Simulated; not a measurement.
# Lattice dynamics of KI (Pm-3m), part 2 of 4

Task: relax KI (Pm-3m), then find its harmonic phonons.

DFT LDA, scalar-relativistic, plane waves, PAW; PAW set soft_1.

So far. Step 3 (Relaxation): Little changed from the start: no atom moved by 0.005 Å and no cell edge by 0.1 %. The relaxed cell has a = 4.121 Å (conventional setting).

## Step 4: Relaxing to small forces for the phonons

Phonons need a cell at rest on their own settings, so the relaxation is repeated with tight tolerances on forces and stress on the k mesh and occupations of the first response run.

The input, input.yaml:

```yaml
crystal:
  lattice:
    - [4.1212982308, 0.0, 0.0]
    - [0.0, 4.1212982308, 0.0]
    - [0.0, 0.0, 4.1212982308]
  atoms:
    - { symbol: K, position: [0.0, 0.0, 0.0] }
    - { symbol: I, position: [0.5, 0.5, 0.5] }
kpoints:
  mp_grid: { grid: [8, 8, 8] }
hamiltonian:
  xc: lda
  pseudopotentials: { kind: paw, paw: { folder: soft_1 }, xc_functional: pbe }
scf:
  occupations: { method: fixed }
output:
  forces: true
  stress: true
  eigenvalues: true
  write_density: true
  write_potential: true
  elf: true
  volumetric_format: npy
relax:
  adjacent_minimum: "off"
  f_tol: 0.001
  max_steps: 60
  cell: { stress_tol: 0.01 }
```

On the command line:

```
dft run input.yaml --threads 4 --pin off --max-ram 10240MiB --backend cpu --events-out ev --progress --plain --runs-dir out
```

Numbers of over 12 decimals in the logs are rounded to 6 here.

The log of the run:

```text
[...]
Crystal: 2 atoms, lattice volume = 70.001 Å³
Basis set: ecut = 420 eV, 1357 PW (Γ)
Bands: 17, of which v1, the nominal top of the filled ones, is band 13 counted from 1 (12 counted from 0)
Symmetry: 48 space group operations
[...]
k-points: 35 of 512
[...]
k-point 34: bands = [... 9 lower, -6.0075, 2.8036, 2.8036, 2.8036, 10.3878, 10.3878, 10.3878, 13.9785]
--- Relaxed structure (1 steps of the walk, 1 accepted, 1 SCFs on fresh bases) ---
[...]
cell:  # Å, volume = 70.0007 Å³
    - [4.1212982308, 0.0, 0.0]
    - [0.0, 4.1212982308, 0.0]
    - [0.0, 0.0, 4.1212982308]
  atoms:
    - { symbol: K, position: [0.0, 0.0, 0.0] }
    - { symbol: I, position: [0.5, 0.5, 0.5] }
[key lines of the parts left out:]
SCF converged after 6 iterations
Free energy (F): -8855.113114 eV
Fermi energy:    4.893675 eV
P = ⅓ Tr σ = -0.0099 GPa (-0.099 kbar)
```

Wall time 1.2 s (4 threads of Intel Xeon Platinum 8488C (Sapphire Rapids), shared host); peak memory 0.4 GiB; 4 s of CPU time.

Little changed from the start: no atom moved by 0.005 Å and no cell edge by 0.1 %.

This step gave:

* pressure: -0.009898 GPa
* direct gap on mesh: 3.533 eV

Electrostatic potential energy in the ac plane at fractional y = 0.000, with atoms of K within 0.2 Å of it. With pseudopotentials it is smooth inside the atoms' cores, unlike the true potential.

Values in eV, 14 rows by 14 columns, each cell a mean:
```
-39 -38 -22  -4   5   7   8   9   8   7   3  -8 -30 -38
-33 -28 -12   0   6   8   9   9   8   7   4  -2 -19 -30
-11  -7   1   5   7   8   9   9   9   8   6   4  -2  -8
  2   3   5   7   8   9  10  10   9   9   8   6   4   3
  7   7   8   8   9  10  10  10  10  10   9   8   7   7
  8   8   9   9  10  10  10  10  10  10   9   9   8   8
  8   9   9   9  10  10  10  10  10  10  10   9   9   9
  8   8   9   9  10  10  10  10  10  10  10   9   9   8
  7   7   8   9   9  10  10  10  10  10   9   8   8   7
  5   5   6   8   9   9  10  10  10   9   8   7   6   5
 -6  -3   2   5   8   9   9   9   9   8   7   5   0  -4
-25 -20  -6   2   6   8   9   9   9   8   5   1 -12 -22
-39 -36 -20  -3   5   7   8   9   8   7   3  -7 -28 -38
-39 -39 -25  -6   5   7   8   8   8   7   2 -11 -33 -39
```
Columns run along a (4.1 Å; values clipped at the 3rd and 97th percentile), rows up along c (4.1 Å). Atoms in or near the plane, at fractional coordinates: K at (0.00, 0.00).

ELF in the ac plane at fractional y = 0.000, with atoms of K within 0.2 Å of it. It is the smooth field of the valence electrons, not physical close to the nuclei.

Ten even steps from '0' (0.01) to '9' (0.87), each cell a mean:
```
89983000005999
99961000003799
98620000000379
65200000000035
00000000000000
00000000000000
00000000000000
00000000000000
00000000000000
32000000000013
88510000000268
99850000002699
89982000005899
68983000006998
```
Columns run along a (4.1 Å), rows up along c (4.1 Å). Atoms in or near the plane, at fractional coordinates: K at (0.00, 0.00).

Valence density in the ac plane at fractional y = 0.000, with atoms of K within 0.2 Å of it. It is the smooth field of the valence electrons, not physical close to the nuclei.

Values in e/Å³, 14 rows by 14 columns, each cell a mean:
```
4.1 3.6 1.7 0.6 0.1 0.0 0.0 0.0 0.0 0.0 0.2 0.8 2.5 3.8
2.9 2.3 1.0 0.4 0.1 0.0 0.0 0.0 0.0 0.0 0.1 0.5 1.5 2.5
0.9 0.7 0.3 0.1 0.0 0.0 0.0 0.0 0.0 0.0 0.1 0.2 0.5 0.8
0.3 0.2 0.1 0.1 0.0 0.0 0.0 0.0 0.0 0.0 0.0 0.1 0.1 0.2
0.1 0.0 0.0 0.0 0.0 0.0 0.0 0.0 0.0 0.0 0.0 0.0 0.0 0.0
0.0 0.0 0.0 0.0 0.0 0.0 0.1 0.1 0.1 0.0 0.0 0.0 0.0 0.0
0.0 0.0 0.0 0.0 0.0 0.0 0.1 0.1 0.1 0.0 0.0 0.0 0.0 0.0
0.0 0.0 0.0 0.0 0.0 0.0 0.1 0.1 0.1 0.0 0.0 0.0 0.0 0.0
0.0 0.0 0.0 0.0 0.0 0.0 0.0 0.0 0.0 0.0 0.0 0.0 0.0 0.0
0.1 0.1 0.1 0.0 0.0 0.0 0.0 0.0 0.0 0.0 0.0 0.0 0.1 0.1
0.7 0.5 0.2 0.1 0.0 0.0 0.0 0.0 0.0 0.0 0.1 0.1 0.4 0.6
2.0 1.6 0.7 0.2 0.1 0.0 0.0 0.0 0.0 0.0 0.1 0.3 1.0 1.7
3.9 3.3 1.6 0.5 0.1 0.0 0.0 0.0 0.0 0.0 0.2 0.7 2.3 3.6
4.3 3.9 2.0 0.7 0.1 0.0 0.0 0.0 0.0 0.1 0.3 0.9 2.9 4.1
```
Columns run along a (4.1 Å), rows up along c (4.1 Å). Atoms in or near the plane, at fractional coordinates: K at (0.00, 0.00).

The forces vanish by symmetry and the pressure is -0.010 GPa, within the tolerances set. The cell now holds 35.00 Å³/atom.

## Step 5: Zone-centre response

The zone centre comes first: it holds the modes that light can see, as far as symmetry allows. The response to a homogeneous field gives the Born charges and the dielectric tensor.

input.yaml, the sections that differ from step 4:

```yaml
output:
  eigenvalues: true
phonons:
  method: dfpt
  dielectric: true
  rigid_motions: translations
# crystal, kpoints, hamiltonian, scf: as in step 4
# relax: removed
```

The log of the run:

```text
[...]
Crystal: 2 atoms, lattice volume = 70.001 Å³
Basis set: ecut = 420 eV, 1357 PW (Γ), exchange–correlation on 60×60×60 points (8 copies of the dense FFT grid, shifted against one another)
Bands: 17, of which v1, the nominal top of the filled ones, is band 13 counted from 1 (12 counted from 0)
Symmetry: 48 space group operations
k-points: 75 of 512 (irreducible under 8 space group operations, time reversal used)
[...]
SCF iter   1: F=—  HF=-8856.382699 eV  |F-HF|=—  |Δ(HF+E_count)|=         —  Δρ=4.63e-2  dr2=3.00e0  ethr=3.10e-3  ⟨swp⟩=4.1  Hψ=5768  notcnv=0  defer=114
[...]
SCF iter   9: F=-8855.113114 eV  HF=-8855.113114 eV  |F-HF|=7.28e-12  |Δ(HF+E_count)|=  3.49e-10  Δρ=1.19e-7  dr2=7.97e-12  ethr=1.00e-12  ⟨swp⟩=12.7  Hψ=9758  notcnv=0
SCF 1 converged in 9 iterations: F = -8855.113114 eV  dr2 = 7.97e-12
[...]
DFPT response loops at Γ: preconditioner auto → none (the input reference at scf.mixing.eps_inf says where Resta's filter doesn't serve); β = 0.50; Broyden in place of MSR1
── the response to a field inside a basis, on 8×8×8 k-points: an SCF that follows is theirs, and a resumed run solves both again ──
Bands: 14, of which v1, the nominal top of the filled ones, is band 13 counted from 1 (12 counted from 0)
k-points: 20 of 512
[...]
Eigensolver: Dense (20 Hₖ)
SCF iter   1: F=—  HF=-8855.106684 eV  |F-HF|=—  |Δ(HF+E_count)|=         —  Δρ=9.08e-5  dr2=1.29e-6  ethr=1.00e-1
[...]
SCF iter   3: F=-8855.106685 eV  HF=-8855.106685 eV  |F-HF|=3.75e-9  |Δ(HF+E_count)|=   3.08e-7  Δρ=5.93e-6  dr2=1.29e-8  ethr=1.25e-9
SCF 1 converged in 3 iterations: F = -8855.106685 eV  dr2 = 1.29e-8
[...]
SCF converged after 9 iterations
Free energy (F): -8855.113114 eV
[...]
Internal energy: -8855.113114 eV  (E = F + TS)
E sigma→0 (E₀):  -8855.113114 eV
Fermi energy:    4.893675 eV
[...]
--- Band table (eV; the first three rows and the last of 75) ---
  k-point 0: bands = [... 9 lower, -6.7266, 4.4536, 4.4536, 4.4536, 8.2159, 9.1788, 9.1788, 13.2545]
  k-point 1: bands = [... 9 lower, -6.6380, 3.9361, 4.4615, 4.4615, 8.6138, 9.2998, 9.6808, 13.1931]
  k-point 2: bands = [... 9 lower, -6.4459, 3.0228, 4.4802, 4.4802, 9.2894, 9.6569, 10.9225, 13.1282]
  k-point 74: bands = [... 9 lower, -6.0075, 2.8036, 2.8036, 2.8036, 10.3878, 10.3878, 10.3878, 13.9785]
--- Phonons (Γ-DFPT): 2 representative perturbations + reference, on 75 of 512 k-points (Σ response iterations 6) ---
  k mesh reduced under 8 symmetry operations, with k and −k counted as one. Each operation leaves every solved perturbation unchanged. A smaller set is not considered because the run solves the response to a homogeneous field
  ASR residual: 1.810e-5 → 0.000e0 eV/Å²; symmetrization residual: 6.659e-6 eV/Å²
  ASR residual per site (eV/Å²): 5.48e-6 1.81e-5
  Γ frequencies (cm⁻¹): 0.00 0.00 0.00 88.12 88.12 88.12
  ε∞ (high-frequency dielectric tensor):
        3.574481    -0.000000     0.000000
       -0.000000     3.574481     0.000000
        0.000000     0.000000     3.574481
  ε⁰ (static dielectric tensor: ions relaxed, cell fixed):
        8.106744     0.000000     0.000000
        0.000000     8.106744     0.000000
        0.000000     0.000000     8.106744
  ε⁰ − ε∞ (ionic part):
        4.532263     0.000000     0.000000
        0.000000     4.532263     0.000000
        0.000000     0.000000     4.532263
  softest optical mode at Γ: 88.12 cm⁻¹; the repairs (sum rule, projections) moved no ω² at Γ by more than (0.56 cm⁻¹)²
  Born effective charges Z* (e; rows j = field, columns β = displacement):
    site 0:
         1.22329    0.00000    0.00000
         0.00000    1.22329    0.00000
         0.00000    0.00000    1.22329
    site 1:
        -1.22329   -0.00000    0.00000
        -0.00000   -1.22329    0.00000
         0.00000    0.00000   -1.22329
  Z* charge neutrality: 6.610e-4 e pre-enforcement
  solved inside a basis spanned on kpoints, on 8×8×8 k-points, its susceptibility summed on 12×12×12: ε∞ is read to err by 9.0e-3, Z* by 1.8e-2 e (field_mesh: kpoints solves on kpoints); Z* is corrected for what the basis lacks
  optical modes at Γ without the LO–TO term, one row a degenerate level:
      ω (cm⁻¹)  modes    IR ((D/Å)²/amu)
         88.12      3             3.4651
  optical modes at Γ + LO–TO along q̂ = [1.0000, 0.0000, 0.0000]:
      ω (cm⁻¹)  modes    IR ((D/Å)²/amu)
         88.12      2             2.3101
        132.71      1             1.1550
  optical modes at Γ + LO–TO along q̂ = [0.0000, 1.0000, 0.0000]:
      ω (cm⁻¹)  modes    IR ((D/Å)²/amu)
         88.12      2             2.3101
        132.71      1             1.1550
  optical modes at Γ + LO–TO along q̂ = [0.0000, 0.0000, 1.0000]:
      ω (cm⁻¹)  modes    IR ((D/Å)²/amu)
         88.12      2             2.3101
        132.71      1             1.1550
```

Wall time 10 s (4 threads); peak memory 0.66 GiB.

The column dr2 measures how far the density is from self-consistency, as an energy; F and HF (Harris–Foulkes) agree once it is small.

This step gave:

* sum-rule residual before enforcement: 1.81e-5 eV/Å²
* miss of the charge sum rule: 6.61e-4 e
* estimated error of the dielectric tensor: 0.008984
* estimated error of the Born charges: 0.01784 e
* point group: m-3m
* highest optical mode at the zone centre (no LO-TO term): 88.12 cm⁻¹
* lowest optical zone-centre mode: 88.12 cm⁻¹
* mean high-frequency dielectric constant: 3.575
* largest Born charge (third of the trace): 1.223 e
* mean static dielectric constant: 8.107
* top of the zone-centre spectrum with the field: 132.7 cm⁻¹

Without the LO-TO term. Patterns of degenerate modes are one choice out of their space. The modes at Γ (shares of kinetic energy by element, %):

```
mode  frequency (cm⁻¹)  symmetry  K %  I %
   1               0.0  acoustic   24   76
   2               0.0  acoustic   24   76
   3               0.0  acoustic   24   76
   4              88.1       T1u   76   24
   5              88.1       T1u   76   24
   6              88.1       T1u   76   24
```

Displacements in mode 6 (88.1 cm⁻¹), the largest set to 1:
```
K1   0.00  1.00  0.00
I2   0.00 -0.31  0.00
```

Optical modes at the zone centre, without and with the macroscopic field of the longitudinal modes; each column is sorted by frequency, so a row need not hold one and the same mode. Modes with and without the field, by row:

```
rank among optical modes  no field (cm⁻¹)  q along (1, 0, 0) (cm⁻¹)
                       1             88.1                      88.1
                       2             88.1                      88.1
                       3             88.1                     132.7
```

Born charge (rows field, columns displacement) (e), principal values of the symmetric part by kind of site:

```
atom  atoms with these values    low  middle   high   mean
  K1                        1   1.22    1.22   1.22   1.22
  I2                        1  -1.22   -1.22  -1.22  -1.22
```

In full for K1:

```
1.22 0.00 0.00
0.00 1.22 0.00
0.00 0.00 1.22
```

High-frequency dielectric tensor:

```
3.57 0.00 0.00
0.00 3.57 0.00
0.00 0.00 3.57
```

Static dielectric tensor (ions relaxed, fixed cell):

```
8.11 0.00 0.00
0.00 8.11 0.00
0.00 0.00 8.11
```

Transverse modes. Lines of the infrared spectrum (strongest = 100):

```
position (cm⁻¹)  label  relative intensity
             88    T1u                 100
```

Before it was imposed, the acoustic sum rule was missed by 1.8e-5 eV/Å² and the charge sum rule by 6.6e-4 e. Small misses are needed for a sound result but don't prove that mesh and cutoff are converged. The lowest optical mode is real, 88.1 cm⁻¹.

(Part 2 of 4 ends here.)

[Logs are printed without paths, hosts, clocks, repeated set-up lines and the standing remarks that a program may print on its own settings, such as how far it seeks lower states.]

[Hosts, paths, dates, database ids (printed as entryN), source tags and the programs' standing remarks are cut or masked in the printed files.]
